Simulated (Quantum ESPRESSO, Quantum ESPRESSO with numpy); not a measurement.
## ZnSe (Stilleite): gap against imposed strain, fitted and tested on a withheld row

System: ZnSe (Stilleite), 1 Zn and 1 Se in the cell. From the study “ZnSe (Stilleite) under biaxial strain, [001] free”.

Method: DFT PBE, scalar-relativistic, plane waves, PseudoDojo norm-conserving pseudopotentials, table sr-pbe-0.4.1-standard (Quantum ESPRESSO 7.5). Settings shared by all rows: cutoff 86 Ry, 6×6×6 k-mesh. Under compression the gap changes by +5 meV for each per cent of compression (line through 5 points, worst residual 1 meV). Under tension the gap changes by -82 meV for each per cent of tension (line through 5 points, worst residual 1 meV). The strain splits the valence top: the next level lies 80 meV below it at -1 % and 71 meV below it at +1 %. Without spin–orbit coupling, spacings that are not well above its splitting, and the hole masses, are not those of the real crystal. Semilocal functionals usually give gaps that are too small, and light masses that are too light along with them. Spin–orbit coupling is left out, which can shift and split bands of the heavier elements.

In-plane strain imposed, axis [001] free.

Results; the value marked ? is withheld:

| imposed strain | gap (eV) |
| --- | --- |
| -0.02 | 1.1685 |
| -0.015 | ? |
| -0.01 | 1.1662 |
| -0.005 | 1.1631 |
| 0 | 1.1594 |
| 0.005 | 1.1170 |
| 0.01 | 1.0755 |
| 0.015 | 1.0347 |
| 0.02 | 0.9947 |

Fit the rows given and predict the gap at imposed strain = -0.015.

**Law.** Strain of this kind splits degenerate edges, and another branch bounds the gap on each side of zero, so two straight lines meet in a kink at x = 0, where x is the imposed strain. In symbols, E_g = c0 + c1 min(x, 0) + c2 max(x, 0), with gap in eV.

**Fit.** Least squares on 8 rows gives c0 = 1.15956, c1 = -0.500952 and c2 = -8.29781.

| imposed strain | computed | fit | computed − fit |
| --- | --- | --- | --- |
| -0.02 | 1.1685 | 1.16958 | -0.00108 |
| -0.01 | 1.1662 | 1.16457 | 0.00163 |
| -0.005 | 1.1631 | 1.16206 | 0.00104 |
| 0 | 1.1594 | 1.15956 | -0.00016 |
| 0.005 | 1.1170 | 1.11807 | -0.00107 |
| 0.01 | 1.0755 | 1.07658 | -0.00108 |
| 0.015 | 1.0347 | 1.03509 | -0.00039 |
| 0.02 | 0.9947 | 0.99360 | 0.00110 |

The gap moves by 5.01 meV for each per cent of compression and by -83 meV for each per cent of tension.

**Prediction.** At imposed strain = -0.015 the law predicts 1.16707 eV. The computed value is 1.1680 eV, 0.00093 above the prediction (0.1 % of it). The row lies between fitted rows, so this is an interpolation. The miss is about equal to the rms residual of the fit, 0.00104.

Wall times in the study that this comes from, which may hold more runs than are used here (Quantum ESPRESSO's pw.x, PBE, ZnSe, 2 atoms, cutoff 86 Ry), all on 4 MPI ranks of Arm Neoverse V2, shared host:

| run | k-mesh | dense mesh | runs | wall time |
| --- | --- | --- | --- | --- |
| SCF | 6×6×6 | – | 20 | 5.5 to 14 s each |
| cell relaxation | 6×6×6 | – | 1 | 31 s |
| states at fixed density | 14×14×14 | 14×14×14 | 1 | 20 s |
| bands at fixed density | – | – | 18 | 11 to 23 s each |
| states at fixed density | 12×12×12 | 12×12×12 | 8 | 31 to 35 s each |

Each time is that of one step. Some steps read the files of earlier runs, which need not all be listed here.

[Hosts, paths, dates, database ids (printed as entryN), source tags and the programs' standing remarks are cut or masked in the printed files.]
